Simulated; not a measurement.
## Charge state 0 of Mg_Si in Si3N4 (P6_3/m)

How does the lattice of Si3N4 (P6_3/m) respond to Mg_Si at charge 0, and which states lie at the filling edge? The model is a cell of 126 host atoms with 1 Si taken out and 1 Mg put in.

Main program and level: unnamed code; plane-wave PAW DFT, PBEsol; relaxation and single points of a defect supercell.

**1. Set-up**

The cell holds 126 atoms: 53 Si, 72 N and 1 Mg. Its edges and angles: a = 13.206 Å, b = 13.206 Å, c = 8.731 Å, α = 90.0°, β = 90.0°, γ = 120.0°. It derives from Si3N4 (space group P6_3/m). Nearest the centre at fractional (0.353, 0.473, 0.583): Mg44 at 0.00 Å, N62 at 1.73 Å, N113 at 1.74 Å, N71 at 1.74 Å, N67 at 1.74 Å, Si86 at 2.91 Å, Si2 at 2.91 Å, Si56 at 3.00 Å.

The host's dielectric constants go in as inputs: (4.29, 4.29, 4.37) for the electrons alone, (8.29, 8.29, 8.25) with the ions, from a response run on this crystal (DFPT, PBEsol) at that run's own cell.

The cell's shortest repeat is 8.7 Å.

**2. Geometry, PBEsol**

Each atom starts 0.05 Å or so off its site in a random direction: a symmetric start keeps its symmetry, and would miss off-centre moves and Jahn–Teller distortions. Forces are taken at one point at (¼, ¼, ¼).

q0.relax/input.yaml reads:

```yaml
crystal:
  lattice:
    - [11.43668588, 6.60297367, 0.0]
    - [-11.43668588, 6.60297367, 0.0]
    - [0.0, 0.0, 8.73076733]
  atoms:
    - { symbol: Si, position: [0.01950046, 0.80655545, 0.25] }
    - { symbol: Si, position: [0.3528338, 0.47322211, 0.25] }
    - { symbol: Si, position: [0.68616713, 0.13988878, 0.25] }
    - { symbol: Si, position: [0.21294502, 0.01950046, 0.08333333] }
    - { symbol: Si, position: [0.54627835, 0.68616713, 0.08333333] }
    - { symbol: Si, position: [0.87961168, 0.3528338, 0.08333333] }
    - { symbol: Si, position: [0.13988878, 0.45372165, 0.08333333] }
    - { symbol: Si, position: [0.47322211, 0.12038832, 0.08333333] }
    - { symbol: Si, position: [0.80655545, 0.78705498, 0.08333333] }
    - { symbol: Si, position: [0.19344455, 0.21294502, 0.25] }
    - { symbol: Si, position: [0.52677789, 0.87961168, 0.25] }
    - { symbol: Si, position: [0.86011122, 0.54627835, 0.25] }
    - { symbol: Si, position: [0.12038832, 0.6471662, 0.25] }
    - { symbol: Si, position: [0.45372165, 0.31383287, 0.25] }
    - { symbol: Si, position: [0.78705498, 0.98049954, 0.25] }
    - { symbol: Si, position: [0.31383287, 0.86011122, 0.08333333] }
    - { symbol: Si, position: [0.6471662, 0.52677789, 0.08333333] }
    - { symbol: Si, position: [0.98049954, 0.19344455, 0.08333333] }
    - { symbol: "N", position: [0.0, 0.66666667, 0.25] }
    - { symbol: "N", position: [0.33333333, 0.33333333, 0.25] }
    - { symbol: "N", position: [0.66666667, 0.0, 0.25] }
    - { symbol: "N", position: [0.0, 0.33333333, 0.08333333] }
    - { symbol: "N", position: [0.33333333, 0.0, 0.08333333] }
    - { symbol: "N", position: [0.66666667, 0.66666667, 0.08333333] }
    - { symbol: "N", position: [0.21345843, 0.45653274, 0.25] }
    - { symbol: "N", position: [0.54679176, 0.12319941, 0.25] }
    - { symbol: "N", position: [0.8801251, 0.78986608, 0.25] }
    - { symbol: "N", position: [0.09025902, 0.8801251, 0.08333333] }
    - { symbol: "N", position: [0.42359235, 0.54679176, 0.08333333] }
    - { symbol: "N", position: [0.75692569, 0.21345843, 0.08333333] }
    - { symbol: "N", position: [0.12319941, 0.57640765, 0.08333333] }
    - { symbol: "N", position: [0.45653274, 0.24307431, 0.08333333] }
    - { symbol: "N", position: [0.78986608, 0.90974098, 0.08333333] }
    - { symbol: "N", position: [0.21013392, 0.09025902, 0.25] }
    - { symbol: "N", position: [0.54346726, 0.75692569, 0.25] }
    - { symbol: "N", position: [0.87680059, 0.42359235, 0.25] }
    - { symbol: "N", position: [0.1198749, 0.21013392, 0.08333333] }
    - { symbol: "N", position: [0.45320824, 0.87680059, 0.08333333] }
    - { symbol: "N", position: [0.78654157, 0.54346726, 0.08333333] }
    - { symbol: "N", position: [0.24307431, 0.78654157, 0.25] }
    - { symbol: "N", position: [0.57640765, 0.45320824, 0.25] }
    - { symbol: "N", position: [0.90974098, 0.1198749, 0.25] }
    - { symbol: Si, position: [0.01950046, 0.80655545, 0.58333333] }
    - { symbol: Mg, position: [0.3528338, 0.47322211, 0.58333333] }
    - { symbol: Si, position: [0.68616713, 0.13988878, 0.58333333] }
    - { symbol: Si, position: [0.21294502, 0.01950046, 0.41666667] }
    - { symbol: Si, position: [0.54627835, 0.68616713, 0.41666667] }
    - { symbol: Si, position: [0.87961168, 0.3528338, 0.41666667] }
    - { symbol: Si, position: [0.13988878, 0.45372165, 0.41666667] }
    - { symbol: Si, position: [0.47322211, 0.12038832, 0.41666667] }
    - { symbol: Si, position: [0.80655545, 0.78705498, 0.41666667] }
    - { symbol: Si, position: [0.19344455, 0.21294502, 0.58333333] }
    - { symbol: Si, position: [0.52677789, 0.87961168, 0.58333333] }
    - { symbol: Si, position: [0.86011122, 0.54627835, 0.58333333] }
    - { symbol: Si, position: [0.12038832, 0.6471662, 0.58333333] }
    - { symbol: Si, position: [0.45372165, 0.31383287, 0.58333333] }
    - { symbol: Si, position: [0.78705498, 0.98049954, 0.58333333] }
    - { symbol: Si, position: [0.31383287, 0.86011122, 0.41666667] }
    - { symbol: Si, position: [0.6471662, 0.52677789, 0.41666667] }
    - { symbol: Si, position: [0.98049954, 0.19344455, 0.41666667] }
    - { symbol: "N", position: [0.0, 0.66666667, 0.58333333] }
    - { symbol: "N", position: [0.33333333, 0.33333333, 0.58333333] }
    - { symbol: "N", position: [0.66666667, 0.0, 0.58333333] }
    - { symbol: "N", position: [0.0, 0.33333333, 0.41666667] }
    - { symbol: "N", position: [0.33333333, 0.0, 0.41666667] }
    - { symbol: "N", position: [0.66666667, 0.66666667, 0.41666667] }
    - { symbol: "N", position: [0.21345843, 0.45653274, 0.58333333] }
    - { symbol: "N", position: [0.54679176, 0.12319941, 0.58333333] }
    - { symbol: "N", position: [0.8801251, 0.78986608, 0.58333333] }
    - { symbol: "N", position: [0.09025902, 0.8801251, 0.41666667] }
    - { symbol: "N", position: [0.42359235, 0.54679176, 0.41666667] }
    - { symbol: "N", position: [0.75692569, 0.21345843, 0.41666667] }
    - { symbol: "N", position: [0.12319941, 0.57640765, 0.41666667] }
    - { symbol: "N", position: [0.45653274, 0.24307431, 0.41666667] }
    - { symbol: "N", position: [0.78986608, 0.90974098, 0.41666667] }
    - { symbol: "N", position: [0.21013392, 0.09025902, 0.58333333] }
    - { symbol: "N", position: [0.54346726, 0.75692569, 0.58333333] }
    - { symbol: "N", position: [0.87680059, 0.42359235, 0.58333333] }
    - { symbol: "N", position: [0.1198749, 0.21013392, 0.41666667] }
    - { symbol: "N", position: [0.45320824, 0.87680059, 0.41666667] }
    - { symbol: "N", position: [0.78654157, 0.54346726, 0.41666667] }
    - { symbol: "N", position: [0.24307431, 0.78654157, 0.58333333] }
    - { symbol: "N", position: [0.57640765, 0.45320824, 0.58333333] }
    - { symbol: "N", position: [0.90974098, 0.1198749, 0.58333333] }
    - { symbol: Si, position: [0.01950046, 0.80655545, 0.91666667] }
    - { symbol: Si, position: [0.3528338, 0.47322211, 0.91666667] }
    - { symbol: Si, position: [0.68616713, 0.13988878, 0.91666667] }
    - { symbol: Si, position: [0.21294502, 0.01950046, 0.75] }
    - { symbol: Si, position: [0.54627835, 0.68616713, 0.75] }
    - { symbol: Si, position: [0.87961168, 0.3528338, 0.75] }
    - { symbol: Si, position: [0.13988878, 0.45372165, 0.75] }
    - { symbol: Si, position: [0.47322211, 0.12038832, 0.75] }
    - { symbol: Si, position: [0.80655545, 0.78705498, 0.75] }
    - { symbol: Si, position: [0.19344455, 0.21294502, 0.91666667] }
    - { symbol: Si, position: [0.52677789, 0.87961168, 0.91666667] }
    - { symbol: Si, position: [0.86011122, 0.54627835, 0.91666667] }
    - { symbol: Si, position: [0.12038832, 0.6471662, 0.91666667] }
    - { symbol: Si, position: [0.45372165, 0.31383287, 0.91666667] }
    - { symbol: Si, position: [0.78705498, 0.98049954, 0.91666667] }
    - { symbol: Si, position: [0.31383287, 0.86011122, 0.75] }
    - { symbol: Si, position: [0.6471662, 0.52677789, 0.75] }
    - { symbol: Si, position: [0.98049954, 0.19344455, 0.75] }
    - { symbol: "N", position: [0.0, 0.66666667, 0.91666667] }
    - { symbol: "N", position: [0.33333333, 0.33333333, 0.91666667] }
    - { symbol: "N", position: [0.66666667, 0.0, 0.91666667] }
    - { symbol: "N", position: [0.0, 0.33333333, 0.75] }
    - { symbol: "N", position: [0.33333333, 0.0, 0.75] }
    - { symbol: "N", position: [0.66666667, 0.66666667, 0.75] }
    - { symbol: "N", position: [0.21345843, 0.45653274, 0.91666667] }
    - { symbol: "N", position: [0.54679176, 0.12319941, 0.91666667] }
    - { symbol: "N", position: [0.8801251, 0.78986608, 0.91666667] }
    - { symbol: "N", position: [0.09025902, 0.8801251, 0.75] }
    - { symbol: "N", position: [0.42359235, 0.54679176, 0.75] }
    - { symbol: "N", position: [0.75692569, 0.21345843, 0.75] }
    - { symbol: "N", position: [0.12319941, 0.57640765, 0.75] }
    - { symbol: "N", position: [0.45653274, 0.24307431, 0.75] }
    - { symbol: "N", position: [0.78986608, 0.90974098, 0.75] }
    - { symbol: "N", position: [0.21013392, 0.09025902, 0.91666667] }
    - { symbol: "N", position: [0.54346726, 0.75692569, 0.91666667] }
    - { symbol: "N", position: [0.87680059, 0.42359235, 0.91666667] }
    - { symbol: "N", position: [0.1198749, 0.21013392, 0.75] }
    - { symbol: "N", position: [0.45320824, 0.87680059, 0.75] }
    - { symbol: "N", position: [0.78654157, 0.54346726, 0.75] }
    - { symbol: "N", position: [0.24307431, 0.78654157, 0.91666667] }
    - { symbol: "N", position: [0.57640765, 0.45320824, 0.91666667] }
    - { symbol: "N", position: [0.90974098, 0.1198749, 0.91666667] }
  host:
    repeats: [1, 1, 3]
    atoms:
      - { symbol: Si, position: [0.01950046, 0.80655545, 0.75] }
      - { symbol: Si, position: [0.3528338, 0.47322211, 0.75] }
      # ... 40 more atoms of the perfect host
basis:
  ecutwfc: 420
  xc_grid: 2
hamiltonian:
  xc: pbesol
  pseudopotentials: { kind: paw, paw: { folder: soft_1 }, xc_functional: pbe }
kpoints:
  mp_grid: { grid: [1, 1, 1], shift: [0.25, 0.25, 0.25] }
scf:
  occupations: { method: fixed }
  max_iter: 100
output:
  forces: true
  charged_corrections:
    epsilon: [4.29, 4.29, 4.37]
    static_epsilon: [8.29, 8.29, 8.25]
    defect_position: [0.352834, 0.473222, 0.583333]
relax:
  f_tol: 0.02
  max_steps: 80
  random_displacement: { amplitude: 0.05, seed: 2771 }
checkpoint:
  write: "../q0.relax.run"
  compress: false
  write_wavefunctions: true
  write_every: 100000
```

Run with:

```
$ dft run input.yaml --threads 4 --pin off --max-ram 15073MiB --backend cpu --events-out ev --progress --plain --runs-dir out
```

Numbers of over 12 decimals in the logs are rounded to 6 here.

Log:

```text
[... repeated set-up lines and file paths are left out, and long positions are rounded to six places ...]
Engine: dft, aarch64-unknown-linux-gnu
Pseudopotentials: kind: paw
Pseudopotential: Si, paw, valence charge 4, recommended cutoff 420 eV (normal), soft_1/Si.paw
Pseudopotential: N, paw, valence charge 5, recommended cutoff 420 eV (normal), soft_1/N.paw
Pseudopotential: Mg, paw, valence charge 10, recommended cutoff 420 eV (normal), soft_1/Mg.paw
Functional definition: PBEsol
  exchange = pbesol_x
  correlation = pbesol_c
Crystal: 126 atoms, lattice volume = 1318.628 Å³
Basis set: ecut = 420 eV, 25805 PW (Γ), exchange–correlation on 180×180×120 points (8 copies of the dense FFT grid, shifted against one another)
Bands: 417, of which v1, the nominal top of the filled ones, is band 291 counted from 1 (290 counted from 0)
Symmetry: 1 space group operations
k-points: 1
Non-local potential: Si, projectors of the file, l = 0: 2, l = 1: 2, l = 2: 1
Non-local potential: N, projectors of the file, l = 0: 2, l = 1: 2, l = 2: 1
Non-local potential: Mg, projectors of the file, l = 0: 3, l = 1: 2, l = 2: 1
PAW form: soft (Blöchl's): semilocal exchange-correlation on the pseudo side does not see the compensation charge
PAW frozen core: Si, regenerated for the run's functional, and the local potential with it (the file was generated under x = pbe(κ = 0.804, μ = 0.219515), c = pbe(β = 0.066725))
PAW frozen core: N, regenerated for the run's functional, and the local potential with it (the file was generated under x = pbe(κ = 0.804, μ = 0.219515), c = pbe(β = 0.066725))
PAW frozen core: Mg, regenerated for the run's functional, and the local potential with it (the file was generated under x = pbe(κ = 0.804, μ = 0.219515), c = pbe(β = 0.066725))
PAW one-centre angular grid: Si, 110 points (default); XC on 64 Gauss nodes
PAW one-centre angular grid: N, 110 points (default); XC on 64 Gauss nodes
PAW one-centre angular grid: Mg, 110 points (default); XC on 64 Gauss nodes
Initial density: superposition of atomic densities (chi_scale 0.1, normalization cell, long waves kept (reshape's long-wave potential 0.27 eV rms))
Initial wavefunctions: pseudopotential atomic-orbital guess
Functional: x = pbesol(κ = 0.804, μ = 0.123457), c = pbesol(β = 0.046)
SCF iter   1: F=—  HF=-62342.654366 eV  |F-HF|=—  |Δ(HF+E_count)|=         —  Δρ=1.48e-1  dr2=3.23e2  ethr=3.10e-3  ⟨swp⟩=6.0  Hψ=1644  notcnv=0  defer=124
preconditioner: auto → Resta (q_TF=auto, 2.381 Å⁻¹)  ε∞=3.6  [insulator: Δε(μ)=0.057 eV  Ē_g=15.337 eV  n_scr=282 (ndim 8)  ℏωp=24.5 eV  f_vac=0.011  ε∞_Penn≈3.6]
SCF iter   2: F=—  HF=-62247.230336 eV  |F-HF|=—  |Δ(HF+E_count)|=    9.54e1  Δρ=5.17e-2  dr2=2.37e1  ethr=3.10e-3  ⟨swp⟩=4.0  Hψ=943  notcnv=0  defer=122
SCF iter   3: F=—  HF=-62244.623007 eV  |F-HF|=—  |Δ(HF+E_count)|=    2.61e0  Δρ=3.06e-2  dr2=1.22e1  ethr=3.10e-3  ⟨swp⟩=3.0  Hψ=519  notcnv=0  defer=122
SCF iter   4: F=—  HF=-62243.335785 eV  |F-HF|=—  |Δ(HF+E_count)|=    1.29e0  Δρ=2.19e-2  dr2=8.68e0  ethr=2.09e-3  ⟨swp⟩=3.0  Hψ=521  notcnv=0  defer=124
SCF iter   5: F=—  HF=-62242.767872 eV  |F-HF|=—  |Δ(HF+E_count)|=   5.68e-1  Δρ=1.77e-2  dr2=7.49e0  ethr=1.49e-3  ⟨swp⟩=2.0  Hψ=427  notcnv=0  defer=124
SCF iter   6: F=—  HF=-62242.482584 eV  |F-HF|=—  |Δ(HF+E_count)|=   2.85e-1  Δρ=1.03e-2  dr2=2.43e0  ethr=1.29e-3  ⟨swp⟩=2.0  Hψ=513  notcnv=0  defer=122
SCF iter   7: F=—  HF=-62242.401246 eV  |F-HF|=—  |Δ(HF+E_count)|=   8.13e-2  Δρ=8.19e-3  dr2=1.54e0  ethr=4.17e-4  ⟨swp⟩=2.0  Hψ=514  notcnv=0  defer=123
SCF iter   8: F=—  HF=-62242.348962 eV  |F-HF|=—  |Δ(HF+E_count)|=   5.23e-2  Δρ=7.64e-3  dr2=1.20e0  ethr=2.65e-4  ⟨swp⟩=2.0  Hψ=296  notcnv=0  defer=124
SCF iter   9: F=—  HF=-62242.342360 eV  |F-HF|=—  |Δ(HF+E_count)|=   6.60e-3  Δρ=6.42e-3  dr2=9.34e-1  ethr=2.06e-4  ⟨swp⟩=2.0  Hψ=427  notcnv=0  defer=124
[...]
SCF iter  93: F=—  HF=-62242.301806 eV  |F-HF|=—  |Δ(HF+E_count)|=   3.82e-4  Δρ=4.49e-3  dr2=4.21e-1  ethr=6.30e-5  ⟨swp⟩=1.0  Hψ=295  notcnv=0  defer=122
SCF iter  94: F=—  HF=-62242.303227 eV  |F-HF|=—  |Δ(HF+E_count)|=   1.42e-3  Δρ=7.01e-3  dr2=1.07e0  ethr=6.30e-5  ⟨swp⟩=1.0  Hψ=295  notcnv=0  defer=122  recentre
SCF iter  95: F=—  HF=-62242.301682 eV  |F-HF|=—  |Δ(HF+E_count)|=   1.55e-3  Δρ=5.16e-3  dr2=5.87e-1  ethr=6.30e-5  ⟨swp⟩=1.0  Hψ=295  notcnv=0  defer=122
SCF iter  96: F=—  HF=-62242.302910 eV  |F-HF|=—  |Δ(HF+E_count)|=   1.23e-3  Δρ=5.69e-3  dr2=7.16e-1  ethr=6.30e-5  ⟨swp⟩=1.0  Hψ=295  notcnv=0  defer=122
SCF iter  97: F=—  HF=-62242.302618 eV  |F-HF|=—  |Δ(HF+E_count)|=   2.92e-4  Δρ=5.57e-3  dr2=6.72e-1  ethr=6.30e-5  ⟨swp⟩=1.0  Hψ=295  notcnv=0  defer=122
SCF iter  98: F=—  HF=-62242.311954 eV  |F-HF|=—  |Δ(HF+E_count)|=   9.34e-3  Δρ=7.84e-3  dr2=1.36e0  ethr=6.30e-5  ⟨swp⟩=1.0  Hψ=716  notcnv=0
SCF iter  99: F=—  HF=-62242.305243 eV  |F-HF|=—  |Δ(HF+E_count)|=   6.71e-3  Δρ=7.58e-3  dr2=1.27e0  ethr=6.30e-5  ⟨swp⟩=1.0  Hψ=716  notcnv=0
SCF iter 100: F=—  HF=-62242.302343 eV  |F-HF|=—  |Δ(HF+E_count)|=   2.90e-3  Δρ=7.41e-3  dr2=1.21e0  ethr=6.30e-5  ⟨swp⟩=1.0  Hψ=716  notcnv=0
Error: did not converge after 100 iterations: dr2 = 1.21e0 (threshold 1.00e-5), under the density mixer `msr1`, which `scf.mixing.algorithm: auto` chose by the deck's other keys (type `scf.mixing.algorithm: msr1` to keep it); [...]
```

It took 2.6 min on 4 threads of Arm Neoverse V1, shared host; peak memory 2.5 GiB.

In the SCF lines HF is the Harris–Foulkes energy and dr2 the Hartree energy of the density residual, in eV; the loop may stop once dr2 is under the threshold and the program's other checks hold. Hψ counts applications of the Hamiltonian.

Residual by cycle:

cycle, log10 residual and a bar from the least value:
```
        1        2.5 ##############################
       10       -0.1 ###
       19        0.2 #####
       28       -0.2 ##
       37        0.1 ####
       46       -0.1 ##
       55       -0.2 ##
       64       -0.3 
       73       -0.1 ##
       82       -0.3 #
       91       -0.2 #
      100        0.1 ####
```

No converged result was reached; the numbers in the log don't describe the system.

After 100 cycles the residual stands at 1.2, against 0.70 at cycle 51 and a least value of 0.37. The cap of 100 cycles in the input ended the loop.

The program's message: “Error: did not converge after 100 iterations: dr2 = 1.21e0 (threshold 1.00e-5), under the density mixer `msr1`, which `scf.mixing.algorithm: auto` chose by the deck's other keys (type `scf.mixing.algo …”

[end of part 1 of 3]

[Logs are printed without paths, hosts, clocks, repeated set-up lines and the standing remarks that a program may print on its own settings, such as how far it seeks lower states.]

[Hosts, paths, dates, database ids (printed as entryN), source tags and the programs' standing remarks are cut or masked in the printed files.]

[A defect's name tells the site on which it was built; relaxed atoms can leave that site.]

[For some hosts the program warned that the k-mesh of the response run may be too coarse for force constants and the static dielectric constant; such warnings are not shown here.]
